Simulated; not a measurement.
# The substitutional impurity Ga_Al in AlN (P6_3mc) at charge 0, part 2 of 2

How does the lattice of AlN (P6_3mc) respond to Ga_Al at charge 0, and which states lie at the filling edge? The model is a cell of 72 host atoms with 1 Al taken out and 1 Ga put in.

Plane-wave PAW DFT, r2SCAN and HSE06; relaxation and single points of a defect supercell.

So far: Set-up; Relaxing the atoms, r2SCAN.

## 3. Geometry, HSE06

Level of this step: plane-wave PAW DFT, HSE06; relaxation of all atoms of a supercell; PAW set soft_1.

A change of functional changes the forces, most of all where a carrier localises, so the structure is relaxed again under HSE06.

Input file q0.hrelax/input.yaml:

```yaml
crystal:
  checkpoint: "../q0.relax.run"
  host: checkpoint
basis:
  ecutwfc: 420
  xc_grid: 2
hamiltonian:
  xc: hse06
  pseudopotentials: { kind: paw, paw: { folder: soft_1 } }
kpoints:
  mp_grid: { grid: [1, 1, 1], shift: [0.25, 0.25, 0.25] }
scf:
  occupations: { method: fixed }
  max_iter: 60
output:
  forces: true
  charged_corrections:
    epsilon: [4.49, 4.49, 4.72]
    static_epsilon: [8.15, 8.15, 9.65]
    defect_position: [0.444444, 0.555556, 0.499602]
relax:
  f_tol: 0.03
  max_steps: 40
  escape_saddle: false
checkpoint:
  write: "../q0.hrelax.run"
  compress: false
  write_wavefunctions: true
  write_every: 100000
```

The run is started by

```bash
> dft run input.yaml --threads 8 --pin off --max-ram 18841MiB --backend cpu --events-out ev --progress --plain --runs-dir out
```

Numbers of over 12 decimals in the logs are rounded to 6 here.

Output:

```text
[...]
Warning: kpoints.mp_grid.shift: disabling space-group detection — at a shift other than 0 and half a step a hybrid functional's run that is held to the crystal's symmetry can end above its lowest state, and by default nothing tells of it, so the full k-mesh [...]
crystal.checkpoint: the structure is that of <dir>, a `relax` run, at its step 5: its result, under r2scan at a charge of 0 e; 72 atoms read, 0 with a starting moment; this deck's functional is hse06; no density is read with it (checkpoint.read); [...]
exact exchange: scf.exx.singularity resolves to wigner_seitz, which cuts the screened interaction at the faces of the exchange supercell's Wigner-Seitz cell, so that each pair interacts once, at the shortest of its separations (the periodic images that this [...]
[...]
davidson cushion auto → on  (no smearing: the cushion is to keep the highest requested band from converging to the state above it; pin scf.eigensolver.cushion to override)
Crystal: 72 atoms, lattice volume = 748.907 Å³
Basis set: ecut = 420 eV, 14685 PW (Γ), exchange–correlation on 128×128×144 points (8 copies of the dense FFT grid, shifted against one another)
Bands: 221, of which v1, the nominal top of the filled ones, is band 149 counted from 1 (148 counted from 0)
Symmetry: 1 space group operations
k-points: 1
[...]
SCF iter   1: F=—  HF=-36569.015380 eV  |F-HF|=—  |Δ(HF+E_count)|=         —  Δρ=1.40e-1  dr2=1.75e2  ethr=1.00e-1  ⟨swp⟩=5.0  Hψ=844  notcnv=0
[...]
SCF iter  12: F=-36517.560762 eV  HF=-36517.560762 eV  |F-HF|=5.76e-9  |Δ(HF+E_count)|=   3.12e-8  Δρ=1.00e-6  dr2=9.98e-9  ethr=7.57e-11  ⟨swp⟩=5.0  Hψ=574  notcnv=0
SCF 1 converged in 12 iterations: F = -36517.560762 eV  dr2 = 9.98e-9
[...]
Exchange kernel: α = 0.2500, screened, ω = 0.2079 Å⁻¹, Wigner–Seitz truncation, v(0) = 858.6100 eV·Å³, q-mesh 1×1×1, nearest image of the exchange supercell L = 9.32 Å, pair-density grid 45×45×48, without the augmentation charges, whose exchange is taken in [...]
Frozen-core exchange: fock
[...]
SCF iter   7: F=-36534.694955 eV  HF=-36534.694960 eV  |F-HF|=5.11e-6  |Δ(HF+E_count)|=   1.69e-5  Δρ=1.86e-5  dr2=5.49e-6  ethr=2.27e-8  ⟨swp⟩=3.0  Hψ=539  notcnv=0
SCF 2 stopped early in 7 iterations: F = -36534.694955 eV  dr2 = 5.49e-6
  Residual-converged pass: ⟨swp⟩=3.0  Hψ=564  notcnv=0  max |occ|·‖R‖ = 3.6e-6 eV (tolerance 6.7e-6 eV)  dr2=5.51e-6  dr2_onsite=6.50e-7  max |Δocc| = 0.0e0
hybrid outer 1: dexx = +1.062e-1 eV, tail = 6.94e-5 eV
SCF iter   1: F=—  HF=-36534.694252 eV  |F-HF|=—  |Δ(HF+E_count)|=         —  Δρ=1.64e-5  dr2=1.65e-6  ethr=1.16e-7  ⟨swp⟩=4.0  Hψ=569  notcnv=0
[...]
SCF iter   3: F=-36534.694253 eV  HF=-36534.694253 eV  |F-HF|=1.51e-8  |Δ(HF+E_count)|=   3.63e-8  Δρ=3.24e-6  dr2=3.68e-8  ethr=4.29e-11  ⟨swp⟩=4.0  Hψ=619  notcnv=0
SCF 3 converged in 3 iterations: F = -36534.694253 eV  dr2 = 3.68e-8
[...]
hybrid outer 2: dexx = +6.108e-7 eV, tail = 9.42e-8 eV, Δε = 9.23e-4 eV (about 4.20e-5 eV left of the loop's levels), ΔF = 2.08e-3 eV/Å (tail 3.39e-4)
relax step   1: F+E_penalty+E_count = -36534.69425262 eV  Δ(F+E_penalty+E_count) = +0.000e0 eV  max|allowed force component| = 1.787e-2 eV/Å  Δτ_max = 0.0000 Å  (22 SCF iters, accepted)
hybrid SCF converged: 2 outer / 10 inner (+12 warm-up), last move |dexx| = 6.11e-7 eV, tail = 9.42e-8 eV
Stability not checked: this state was not tested for a lower state beside it, because the functional holds exact exchange (a hybrid, or Hartree-Fock), whose exchange loop this test does not read (fock_operator; see scf.lower_state_search)
Free energy (F): -36534.694253 eV
[...]
Internal energy: -36534.694253 eV  (E = F + TS)
E sigma→0 (E₀):  -36534.694253 eV
Fermi energy:    6.113944 eV
[...]
--- Forces (eV/Å), atoms counted from 1 ---
  atom   1  Al    -0.00181494    -0.00106719    -0.00670924
  atom   2  Al    -0.01119927    -0.00177238    -0.00813267
  [... 6 atoms left out ...]
  atom   9  Al    -0.01074828    -0.00562488    -0.00612181
  [... 1 atom left out ...]
  atom  11  N      0.00604610     0.00639615     0.01251477
  [... 21 atoms left out ...]
  atom  33  Al     0.01106479    -0.00666915    -0.00801278
  atom  34  Ga     0.00560065    -0.00078354    -0.01786698
  atom  35  N     -0.01281757     0.00538421     0.01409927
  atom  36  N     -0.00017889     0.00001009     0.01095319
  atom  37  Al    -0.00557519     0.00367484    -0.00028789
  [... 2 atoms left out ...]
  atom  40  N      0.00012542    -0.00054657     0.00153255
  atom  41  Al     0.00000469     0.01310483    -0.01055017
  [... 1 atom left out ...]
  atom  43  N     -0.00294943    -0.01131911     0.01582615
  [... 29 atoms left out ...]
  max |Σ_I F_I| component: 6.28e-5 eV/Å
--- Band table (eV) ---
[...]
guard bands above this table: 21 of the run's 221 bands. The solve was not asked for them (output.publish_guard_bands: true or output.eigenvalues: true publishes all)
--- Relaxed structure (1 steps of the walk, 1 accepted, 0 SCFs on fresh bases) ---
  F+E_penalty+E_count = -36534.69425262 eV   max|allowed force component| = 1.787e-2 eV/Å
  atoms:
    - { symbol: Al, position: [0.222191, 0.111673, 0.249979] }
    - { symbol: Al, position: [0.110347, 0.222012, 0.500129] }
    [... 6 atoms left out ...]
    - { symbol: Al, position: [0.221627, 0.444699, 0.248940] }
    [... 1 atom left out ...]
    - { symbol: N, position: [0.216534, 0.442308, 0.438935] }
    [... 21 atoms left out ...]
    - { symbol: Al, position: [0.555756, 0.444806, 0.248992] }
    - { symbol: Ga, position: [0.444210, 0.556331, 0.500735] }
    - { symbol: N, position: [0.557901, 0.442685, 0.438926] }
    - { symbol: N, position: [0.444560, 0.556008, 0.190727] }
    - { symbol: Al, position: [0.555970, 0.444584, 0.751294] }
    [... 2 atoms left out ...]
    - { symbol: N, position: [0.444544, 0.555994, 0.696394] }
    - { symbol: Al, position: [0.555863, 0.778931, 0.248964] }
    [... 1 atom left out ...]
    - { symbol: N, position: [0.558253, 0.784033, 0.438926] }
    [... 29 atoms left out ...]
```

Wall time 84 s (8 threads of Arm Neoverse V2, shared host); peak memory 2.1 GiB; 11 min of CPU time.

Hardly anything moved in the relaxation; the energy changed by under 0.2 meV an atom.

The largest force component ends at 0.0179 eV/Å, within the tolerance of 0.03 eV/Å.

## 4. Levels and charges at this geometry

Exact exchange opens the gap and lessens the self-interaction that spreads bound carriers; this run is a single point that starts from the saved hybrid relaxation. This run also reports how far each state near the gap is spread.

Input file q0.hyb/input.yaml:

```yaml
crystal:
  checkpoint: "../q0.hrelax.run"
  host: checkpoint
basis:
  ecutwfc: 420
  xc_grid: 2
hamiltonian:
  xc: hse06
  pseudopotentials: { kind: paw, paw: { folder: soft_1 } }
kpoints:
  mp_grid: { grid: [1, 1, 1], shift: [0.25, 0.25, 0.25] }
scf:
  occupations: { method: fixed }
  max_iter: 60
output:
  forces: true
  charged_corrections:
    epsilon: [4.49, 4.49, 4.72]
    static_epsilon: [8.15, 8.15, 9.65]
    defect_position: [0.444444, 0.555556, 0.499602]
  eigenvalues: true
  eigenstates: { localisation: true }
  populations: true
checkpoint:
  read: "../q0.hrelax.run"
  write: "../q0.hyb.run"
  compress: false
  write_wavefunctions: false
  write_every: 100000
```

Output:

```text
[...]
Crystal: 72 atoms, lattice volume = 748.907 Å³
Basis set: ecut = 420 eV, 14685 PW (Γ), exchange–correlation on 128×128×144 points (8 copies of the dense FFT grid, shifted against one another)
Bands: 221, of which v1, the nominal top of the filled ones, is band 149 counted from 1 (148 counted from 0)
Symmetry: 1 space group operations
k-points: 1
[...]
Stability of the state it starts from, as read at its close in the unpolarized treatment: not read, because the functional holds exact exchange (a hybrid, or Hartree-Fock), whose exchange loop this test does not read (fock_operator)
[...]
Frozen-core exchange: fock
[...]
SCF iter   2: F=-36534.694253 eV  HF=-36534.694253 eV  |F-HF|=5.97e-9  |Δ(HF+E_count)|=   1.58e-8  Δρ=1.66e-6  dr2=6.11e-9  ethr=7.66e-12  ⟨swp⟩=3.0  Hψ=652  notcnv=0
SCF 1 converged in 2 iterations: F = -36534.694253 eV  dr2 = 6.11e-9
[...]
atom  33  Al     0.01106020    -0.00663484    -0.00801616
  atom  34  Ga     0.00561373    -0.00077798    -0.01787808
  atom  35  N     -0.01280259     0.00541455     0.01411516
  atom  36  N     -0.00017686     0.00001687     0.01097029
  atom  37  Al    -0.00552610     0.00367663    -0.00029396
  [... 2 atoms left out ...]
  atom  40  N      0.00011568    -0.00052025     0.00155813
  atom  41  Al    -0.00004341     0.01306065    -0.01061789
  [... 1 atom left out ...]
  atom  43  N     -0.00296140    -0.01137950     0.01587906
  [... 29 atoms left out ...]
  max |Σ_I F_I| component: 1.10e-5 eV/Å
--- Band table (eV) ---
[...]
--- Löwdin populations: 72 sites ---
  site symbol       q [e]
     0     Al      1.8861
     1     Al      1.8846
  [... 6 atoms left out ...]
     8     Al      1.8828
  [... 1 atom left out ...]
    10      N      5.9939
  [... 21 atoms left out ...]
    32     Al      1.8830
    33     Ga     12.1653
    34      N      5.9944
    35      N      6.0460
    36     Al      1.8831
  [... 2 atoms left out ...]
    39      N      5.9966
    40     Al      1.8827
  [... 1 atom left out ...]
    42      N      5.9940
  [... 29 atoms left out ...]
  spilling = 0.007909 (of n_electrons = 298.000000)
[key lines of the parts left out:]
Free energy (F): -36534.694253 eV
Fermi energy:    6.113927 eV
```

Elapsed: 58 s, on 8 threads; peak memory 2.1 GiB.

In the SCF lines HF is the Harris–Foulkes energy and dr2 the Hartree energy of the density residual, in eV; the loop may stop once dr2 is under the threshold and the program's other checks hold. Hψ counts applications of the Hamiltonian.

Under HSE06 at one point at (¼, ¼, ¼) the largest force component on this structure is 0.02 eV/Å.

From eigenstates.tsv, first k-point; energies on the run's zero. The participation number counts the atoms that a state is spread over, of 72; bands count from 0.

```tsv
spin	band	energy (eV)	occupation	participation	largest share on	share
both	143	5.736	2.00	42.7	N35	0.05
both	144	5.751	2.00	42.4	N11	0.05
both	145	5.933	2.00	44.7	N59	0.04
both	146	5.960	2.00	39.6	N35	0.05
both	147	5.979	2.00	36.1	N40	0.05
both	148	6.114	2.00	42.8	N40	0.05
both	149	12.945	0.00	67.5	Ga34	0.03
both	150	12.984	0.00	69.4	Al22	0.02
both	151	13.166	0.00	66.4	Ga34	0.03
both	152	13.253	0.00	67.8	Al22	0.02
both	153	13.300	0.00	66.2	Al57	0.03
```

Under HSE06 at one point at (¼, ¼, ¼), the highest filled state is spread over 43 of 72 atoms, and the lowest empty one, 6.83 eV above it, is spread over 68 of 72 atoms.

Löwdin populations of the atoms near the centre, and their excess over far atoms of the same element, which can also hold differences between inequivalent host sites (the log counts sites from 0):

```tsv
atom	distance from the centre (Å)	electrons	excess
Ga34	0.01	12.165	-
N35	1.92	5.994	-0.053
N11	1.94	5.994	-0.054
N43	1.94	5.994	-0.054
N40	1.96	5.997	-0.051
Al33	3.07	1.883	-0.003
N36	3.08	6.046	-0.002
Al9	3.08	1.883	-0.003
```

## 5. Outcome

```
charge                                                                 : 0
total moment                                                           : none, the run has no spin polarisation
energy gained in the first finished relaxation of this state as set up : 2.39 eV, from the randomly displaced start
largest displacement from the ideal sites (r2SCAN)                     : 0.06 Å
neighbours of Ga34 (r2SCAN)                                            : N 1.94, N 1.94, N 1.94, N 1.95, Al 3.08, Al 3.08, Al 3.08, Al 3.08, Al 3.08, Al 3.09, N 3.09, Al 3.11, Al 3.11, Al 3.11 Å
move of Ga34 off its site                                              : 0.01 Å
highest filled state at the first k-point                              : spread over 43 of 72 atoms
lowest empty state at the first k-point                                : 6.83 eV above it, spread over 68 of 72 atoms
```

What this shows: At charge 0 the cell relaxes by 2.39 eV from its start (a figure that depends in part on that start) in its first finished relaxation; after the last one (r2SCAN) atoms stand up to 0.06 Å from the ideal sites; at the first k-point the highest filled state is spread over 43 of 72 atoms and the lowest empty one lies 6.83 eV above it. The energy fell by 2.387 eV from the randomly displaced start; against the sites as typed, N40 ends farthest off, by 0.06 Å, once the mean shift is taken out. The forces under HSE06 were under the tolerance (0.03 eV/Å) from the start, so no atom moved. Limits: one k-point off the zone centre stands for the whole zone.

[Logs are printed without paths, hosts, clocks, repeated set-up lines and the standing remarks that a program may print on its own settings, such as how far it seeks lower states.]

[Hosts, paths, dates, database ids (printed as entryN), source tags and the programs' standing remarks are cut or masked in the printed files.]

[A defect's name tells the site on which it was built; relaxed atoms can leave that site.]

[For some hosts the program warned that the k-mesh of the response run may be too coarse for force constants and the static dielectric constant; such warnings are not shown here.]
